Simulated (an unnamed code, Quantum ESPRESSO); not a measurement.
# LiAl3 (Pm-3m): faulty phonon inputs

Aim: a sound run on LiAl3 (Pm-3m), then inputs with one fault each.

Method: DFT LDA, scalar-relativistic, plane waves, JTH PAW pseudopotentials, in Quantum ESPRESSO 7.5.

## 1. Starting point

Symmetry: Pm-3m, No. 221, cubic system. The conventional cell has a = 3.961 Å, b = 3.961 Å, c = 3.961 Å, α = 90.00°, β = 90.00°, γ = 90.00°. Nearest to Li lie 12 Al at 2.80 Å. Al has 8 Al at 2.80 Å and 4 Li at 2.80 Å nearest. Farther neighbours are not listed.

## 2. Self-consistent run for the response

The response is built on this ground state, so it is converged far tighter than an energy would need. Occupations are smeared.

File scf.in:

```
 &control
    calculation='scf',
    prefix='x',
    outdir='./tmp',
    pseudo_dir='./pseudo',
    tprnfor=.true.,
    tstress=.true.,
 /
 &system
    ibrav=0,
    nat=4,
    ntyp=2,
    ecutwfc=50.0,
    ecutrho=250.0,
    occupations='smearing',
    smearing='mv',
    degauss=0.02,
 /
 &electrons
    conv_thr=1.0d-12,
    mixing_beta=0.7,
    electron_maxstep=100,
 /
ATOMIC_SPECIES
 Li      6.9400  Li.upf
 Al     26.9815  Al.upf
CELL_PARAMETERS angstrom
     3.960654147    0.000000000    0.000000000
     0.000000000    3.960654147    0.000000000
     0.000000000    0.000000000    3.960654147
ATOMIC_POSITIONS crystal
 Li     0.000000000   0.000000000   0.000000000
 Al     0.500000000   0.500000000   0.000000000
 Al     0.500000000   0.000000000   0.500000000
 Al     0.000000000   0.500000000   0.500000000
K_POINTS automatic
 8 8 8 0 0 0
```

Command:

```console
> OMP_NUM_THREADS=1 mpirun -n 4 pw.x -nk 4 -in scf.in > scf.out
```

Output:

```text
[banners, grids, parts of the stress and lines that vanish by symmetry left out]
Program PWSCF v.7.5
     file Li.upf: wavefunction(s)  1S 2S 0S 2P 0P renormalized
     file Al.upf: wavefunction(s)  3S 0S 3P 0P renormalized
[...]
kinetic-energy cutoff     =      50.0000  Ry
     charge density cutoff     =     250.0000  Ry
     scf convergence threshold =      1.0E-12
[...]
Exchange-correlation= SLA PW NOGX NOGC
                           (   1   4   0   0   0   0   0)
[...]
48 Sym. Ops., with inversion, found
[...]
number of k points=    35  Marzari-Vanderbilt smearing, width (Ry)=  0.0200
[...]
End of self-consistent calculation
[...]
the Fermi energy is     6.7138 ev
!    total energy              =    -127.68972605 Ry
[...]
convergence has been achieved in   9 iterations
[...]
atom    1 type  1   force =     0.00000000    0.00000000    0.00000000
     atom    2 type  2   force =     0.00000000    0.00000000    0.00000000
     atom    3 type  2   force =     0.00000000    0.00000000    0.00000000
     atom    4 type  2   force =     0.00000000    0.00000000    0.00000000
     Total force =     0.000000     Total SCF correction =     0.000000
[...]
total   stress  (Ry/bohr**3)                   (kbar)     P=       -0.10
[...]
XML data file, charge density, pseudopotentials, collected wavefunctions

   JOB DONE.
```

The job ended after 5.5 s (4 MPI ranks of Arm Neoverse V1, shared host; 20 s of CPU time).

Numbers from this step:

| Quantity | Value |
| --- | --- |
| volume per atom | 15.53 Å³ |
| pressure | -0.01 GPa |
| gap on the k-mesh | 0 eV |

The cell stands at -0.01 GPa, close enough for phonons.

## 3. Linear response at Γ

At q = 0 one unit cell holds all displacements; symmetry groups them into irreducible representations that are solved one by one. With smeared occupations no response to a homogeneous field can be asked.

File ph.in:

```
phonons
 &inputph
    prefix='x',
    outdir='./tmp',
    fildyn='g.dyn',
    tr2_ph=1.0d-18,
    alpha_mix(1)=0.4,
    nmix_ph=8,
 /
0.000000000 0.000000000 0.000000000
```

Command:

```console
> OMP_NUM_THREADS=1 mpirun -n 4 ph.x -nk 4 -in ph.in > ph.out
```

Output:

```text
[banners, grids, parts of the stress and lines that vanish by symmetry left out]
[banner, memory and clock lines left out]
Program PHONON v.7.5

     ./tmp/x.save/

     file Li.upf: wavefunction(s)  1S 2S 0S 2P 0P renormalized
     file Al.upf: wavefunction(s)  3S 0S 3P 0P renormalized

     IMPORTANT: XC functional enforced from input :
     Exchange-correlation= PW
                           (   1   4   0   0   0   0   0)
     Any further DFT definition will be discarded
     Please, verify this is what you really want

     G-vector sticks info

     negative rho (up, down):  4.000E-03 0.000E+00
     Reading collected, re-writing distributed wavefunctions in ./tmp/

     Number and degeneracy of irreps per q-point
       N         xq(1)         xq(2)         xq(3)   N irreps
       1   0.000000000   0.000000000   0.000000000       4
        3   3   3   3

     Calculation of q =    0.0000000   0.0000000   0.0000000

     phonons

     bravais-lattice index     =            0
     lattice parameter (alat)  =       7.4846  a.u.
     unit-cell volume          =     419.2735 (a.u.)^3
     number of atoms/cell      =            4
     number of atomic types    =            2
     kinetic-energy cut-off    =      50.0000  Ry
     charge density cut-off    =     250.0000  Ry
     convergence threshold     =      1.0E-18
     beta                      =       0.4000
     number of iterations used =            8
     Exchange-correlation= PW
                           (   1   4   0   0   0   0   0)

     celldm(1)=    7.48455  celldm(2)=    0.00000  celldm(3)=    0.00000
     celldm(4)=    0.00000  celldm(5)=    0.00000  celldm(6)=    0.00000

     crystal axes: (cart. coord. in units of alat)
               a(1) = (  1.0000  0.0000  0.0000 )
               a(2) = (  0.0000  1.0000  0.0000 )
               a(3) = (  0.0000  0.0000  1.0000 )

     reciprocal axes: (cart. coord. in units 2 pi/alat)
               b(1) = (  1.0000  0.0000  0.0000 )
               b(2) = (  0.0000  1.0000  0.0000 )
               b(3) = (  0.0000  0.0000  1.0000 )

     Atoms inside the unit cell:

     Cartesian axes

     site n.  atom      mass           positions (alat units)
        1  Li      6.9400   tau(    1) = (    0.00000    0.00000    0.00000  )
        2  Al     26.9815   tau(    2) = (    0.50000    0.50000    0.00000  )
        3  Al     26.9815   tau(    3) = (    0.50000    0.00000    0.50000  )
        4  Al     26.9815   tau(    4) = (    0.00000    0.50000    0.50000  )

     Computing dynamical matrix for
                    q = (   0.0000000   0.0000000   0.0000000 )

     49 Sym.Ops. (with q -> -q+G )

     G cutoff =  354.7414  (  28017 G-vectors)     FFT grid: ( 40, 40, 40)
     G cutoff =  283.7931  (  20005 G-vectors)  smooth grid: ( 36, 36, 36)

     number of k points=    35  Marzari-Vanderbilt smearing, width (Ry)=  0.0200
                       cart. coord. in units 2pi/alat
        k(    1) = (   0.0000000   0.0000000   0.0000000), wk =   0.0039062
        k(    2) = (   0.0000000   0.0000000   0.1250000), wk =   0.0234375
        k(    3) = (   0.0000000   0.0000000   0.2500000), wk =   0.0234375
        [... further k-points left out ...]

     PseudoPot. # 1 for Li read from file:
     ./pseudo/Li.upf
     Pseudo is Projector augmented-wave + core cor, Zval =  3.0
     Shape of augmentation charge: BESSEL
     Using radial grid of  865 points,  5 beta functions with:
                l(1) =   0
                l(2) =   0
                l(3) =   0
                l(4) =   1
                l(5) =   1
     Q(r) pseudized with 0 coefficients

     PseudoPot. # 2 for Al read from file:
     ./pseudo/Al.upf
     Pseudo is Projector augmented-wave + core cor, Zval =  3.0
     Shape of augmentation charge: SINC**2
     Using radial grid of  982 points,  4 beta functions with:
                l(1) =   0
                l(2) =   0
                l(3) =   1
                l(4) =   1
     Q(r) pseudized with 0 coefficients

     Mode symmetry, O_h (m-3m)  point group:

     Atomic displacements:
     There are    4 irreducible representations

     Representation     1      3 modes -  To be done

     Representation     2      3 modes -  To be done

     Representation     3      3 modes -  To be done

     Representation     4      3 modes -  To be done

     Alpha used in Ewald sum =   2.5000

     negative rho (up, down):  4.000E-03 0.000E+00

     Representation #   1 modes #   1   2   3

     Self-consistent Calculation
      thresh= 1.000E-02 alpha_mix =  0.400 |ddv_scf|^2 =  3.211E-08
      thresh= 1.792E-05 alpha_mix =  0.400 |ddv_scf|^2 =  3.953E-10
      thresh= 1.988E-06 alpha_mix =  0.400 |ddv_scf|^2 =  5.938E-11
      thresh= 7.706E-07 alpha_mix =  0.400 |ddv_scf|^2 =  1.928E-13
      thresh= 4.391E-08 alpha_mix =  0.400 |ddv_scf|^2 =  1.608E-14
      thresh= 1.268E-08 alpha_mix =  0.400 |ddv_scf|^2 =  8.869E-16
      thresh= 2.978E-09 alpha_mix =  0.400 |ddv_scf|^2 =  8.161E-18
      thresh= 2.857E-10 alpha_mix =  0.400 |ddv_scf|^2 =  4.119E-19

     End of self-consistent calculation

     Convergence has been achieved

     Representation #   2 modes #   4   5   6

     Self-consistent Calculation
      thresh= 1.000E-02 alpha_mix =  0.400 |ddv_scf|^2 =  2.915E-08
      thresh= 1.707E-05 alpha_mix =  0.400 |ddv_scf|^2 =  4.694E-10
      thresh= 2.167E-06 alpha_mix =  0.400 |ddv_scf|^2 =  7.528E-11
      thresh= 8.677E-07 alpha_mix =  0.400 |ddv_scf|^2 =  3.743E-13
      thresh= 6.118E-08 alpha_mix =  0.400 |ddv_scf|^2 =  2.137E-14
      thresh= 1.462E-08 alpha_mix =  0.400 |ddv_scf|^2 =  7.768E-16
[...]
End of self-consistent calculation

     Convergence has been achieved

     Representation #   3 modes #   7   8   9

     Self-consistent Calculation
[...]
End of self-consistent calculation

     Convergence has been achieved

     Representation #   4 modes #  10  11  12

     Self-consistent Calculation
[...]
thresh= 2.190E-06 alpha_mix =  0.400 |ddv_scf|^2 =  1.649E-10
      thresh= 1.284E-06 alpha_mix =  0.400 |ddv_scf|^2 =  3.371E-12
      thresh= 1.836E-07 alpha_mix =  0.400 |ddv_scf|^2 =  5.572E-12
      thresh= 2.360E-07 alpha_mix =  0.400 |ddv_scf|^2 =  1.204E-14
      thresh= 1.097E-08 alpha_mix =  0.400 |ddv_scf|^2 =  8.314E-16
      thresh= 2.883E-09 alpha_mix =  0.400 |ddv_scf|^2 =  3.168E-18
      thresh= 1.780E-10 alpha_mix =  0.400 |ddv_scf|^2 =  2.851E-19

     End of self-consistent calculation

     Convergence has been achieved

     Number of q in the star =    1
     List of q in the star:
          1   0.000000000   0.000000000   0.000000000

     Diagonalizing the dynamical matrix

     q = (    0.000000000   0.000000000   0.000000000 )

 **************************************************************************
     freq (    1) =       0.102481 [THz] =       3.418393 [cm-1]
     freq (    2) =       0.102481 [THz] =       3.418393 [cm-1]
     freq (    3) =       0.102481 [THz] =       3.418393 [cm-1]
     freq (    4) =       6.494345 [THz] =     216.628033 [cm-1]
     freq (    5) =       6.494345 [THz] =     216.628033 [cm-1]
     freq (    6) =       6.494345 [THz] =     216.628033 [cm-1]
     freq (    7) =       7.992822 [THz] =     266.611831 [cm-1]
     freq (    8) =       7.992822 [THz] =     266.611831 [cm-1]
     freq (    9) =       7.992822 [THz] =     266.611831 [cm-1]
     freq (   10) =      10.968888 [THz] =     365.882707 [cm-1]
     freq (   11) =      10.968888 [THz] =     365.882707 [cm-1]
     freq (   12) =      10.968888 [THz] =     365.882707 [cm-1]
 **************************************************************************

     Mode symmetry, O_h (m-3m)  point group:

     freq (   1-   3) =          3.4  [cm-1]   --> T_1u G_15  G_4- I
     freq (   4-   6) =        216.6  [cm-1]   --> T_2u G_25  G_5-
     freq (   7-   9) =        266.6  [cm-1]   --> T_1u G_15  G_4- I
     freq (  10-  12) =        365.9  [cm-1]   --> T_1u G_15  G_4- I
```

It took 1.8 min on 4 MPI ranks; 7.2 min of CPU time.

Numbers from this step:

* largest acoustic frequency at the zone centre before the sum rule: 3.42 cm⁻¹
* highest optical zone-centre mode (no LO-TO term): 365.9 cm⁻¹
* lowest optical zone-centre mode: 216.6 cm⁻¹

The acoustic modes at Γ come out as far as 3.4 cm⁻¹ from zero, where they should vanish, a small numerical error.

## 4. Self-consistent run for the response: an atom off its rest

Edit scf.in of step 2 so:

```diff
@@ -19,5 +19,5 @@
  &electrons
-    conv_thr=1.0d-12,
+    conv_thr=1.0d-10,
     mixing_beta=0.7,
-    electron_maxstep=100,
+    electron_maxstep=60,
  /
@@ -31,3 +31,3 @@
 ATOMIC_POSITIONS crystal
- Li     0.000000000   0.000000000   0.000000000
+ Li     0.037872532   0.012624177   0.000000000
  Al     0.500000000   0.500000000   0.000000000
```

Command:

```console
> OMP_NUM_THREADS=1 mpirun -n 4 pw.x -nk 4 -in scf.in > scf.out
```

Output:

```text
[banners, grids, parts of the stress and lines that vanish by symmetry left out]
[banner, memory and clock lines left out]
Program PWSCF v.7.5

[...]
kinetic-energy cutoff     =      50.0000  Ry
     charge density cutoff     =     250.0000  Ry
     scf convergence threshold =      1.0E-10
[...]
Exchange-correlation= SLA PW NOGX NOGC
                           (   1   4   0   0   0   0   0)
[...]
2 Sym. Ops. (no inversion) found
[...]
number of k points=   170  Marzari-Vanderbilt smearing, width (Ry)=  0.0200
[...]
End of self-consistent calculation
[...]
the Fermi energy is     6.7068 ev
!    total energy              =    -127.68697592 Ry
[...]
convergence has been achieved in   9 iterations
[...]
atom    1 type  1   force =    -0.01754051   -0.00599114    0.00000000
     atom    2 type  2   force =     0.00823772    0.00297583    0.00000000
     atom    3 type  2   force =     0.00813058    0.00035926    0.00000000
     atom    4 type  2   force =     0.00117221    0.00265605    0.00000000
     Total force =     0.022247     Total SCF correction =     0.000001
[...]
total   stress  (Ry/bohr**3)                   (kbar)     P=        1.96
[...]
XML data file, charge density, pseudopotentials, collected wavefunctions
```

It took 20 s on 4 MPI ranks.

The run ended normally, but on settings that are not sound.

The fault: an atom off its rest; the pressure is 0.1960 GPa against -0.01 GPa in the sound run.

Away from a minimum forces act and symmetry drops; the atoms have to be relaxed first.

## 5. Zone-centre response: an atom off its rest

The response is run on the faulty ground state of the step before.

It starts from a fresh copy of the ground state of step 4.

File ph.in:

```
phonons
 &inputph
    prefix='x',
    outdir='./tmp',
    fildyn='b.dyn',
    tr2_ph=1.0d-18,
    alpha_mix(1)=0.4,
    nmix_ph=8,
    niter_ph=50,
 /
0.000000000 0.000000000 0.000000000
```

Command:

```console
> OMP_NUM_THREADS=1 mpirun -n 4 ph.x -nk 4 -in ph.in > ph.out
```

Output:

```text
[banners, grids, parts of the stress and lines that vanish by symmetry left out]
[banner, memory and clock lines left out]
Program PHONON v.7.5

[...]
Exchange-correlation= PW
                           (   1   4   0   0   0   0   0)
[...]
kinetic-energy cut-off    =      50.0000  Ry
     charge density cut-off    =     250.0000  Ry
     convergence threshold     =      1.0E-18
[...]
Exchange-correlation= PW
                           (   1   4   0   0   0   0   0)
[...]
q = (   0.0000000   0.0000000   0.0000000 )
      3 Sym.Ops. (with q -> -q+G )
     G cutoff =  354.7414  (  28017 G-vectors)     FFT grid: ( 40, 40, 40)
     G cutoff =  283.7931  (  20005 G-vectors)  smooth grid: ( 36, 36, 36)
     number of k points=   170  Marzari-Vanderbilt smearing, width (Ry)=  0.0200
[...]
Mode symmetry, C_s (m)     point group:
[...]
Representation #   1 mode #   1
[...]
End of self-consistent calculation
     Convergence has been achieved
     Representation #   2 mode #   2
[...]
End of self-consistent calculation
     Convergence has been achieved
     Representation #   3 mode #   3
[...]
End of self-consistent calculation
     Convergence has been achieved
     Representation #   4 mode #   4
[...]
End of self-consistent calculation
     Convergence has been achieved
     Representation #   5 mode #   5
[...]
Pert. #  1: Fermi energy shift (Ry) =    -6.1854E-04    -1.2925E-26

      thresh= 3.493E-09 alpha_mix =  0.400 |ddv_scf|^2 =  3.840E-17
```

Wall time 4 min (4 MPI ranks).

The run was cut off at its time limit.

The fault: an atom off its rest.

Away from a minimum forces act and symmetry drops; the atoms have to be relaxed first.

## 6. Outcome

- An atom off its rest (pw.x): ran to the end; the pressure is 0.1960 GPa against -0.01 GPa in the sound run
- An atom off its rest (ph.x): cut off at the time limit

What this shows: With an atom off its rest the run met its time limit without a result.

[Host names and launcher messages were left out of these logs when they were recorded.]

[Logs are printed without paths, hosts, clocks, repeated set-up lines and the standing remarks that a program may print on its own settings, such as how far it seeks lower states.]

[Hosts, paths, dates, database ids (printed as entryN), source tags and the programs' standing remarks are cut or masked in the printed files.]
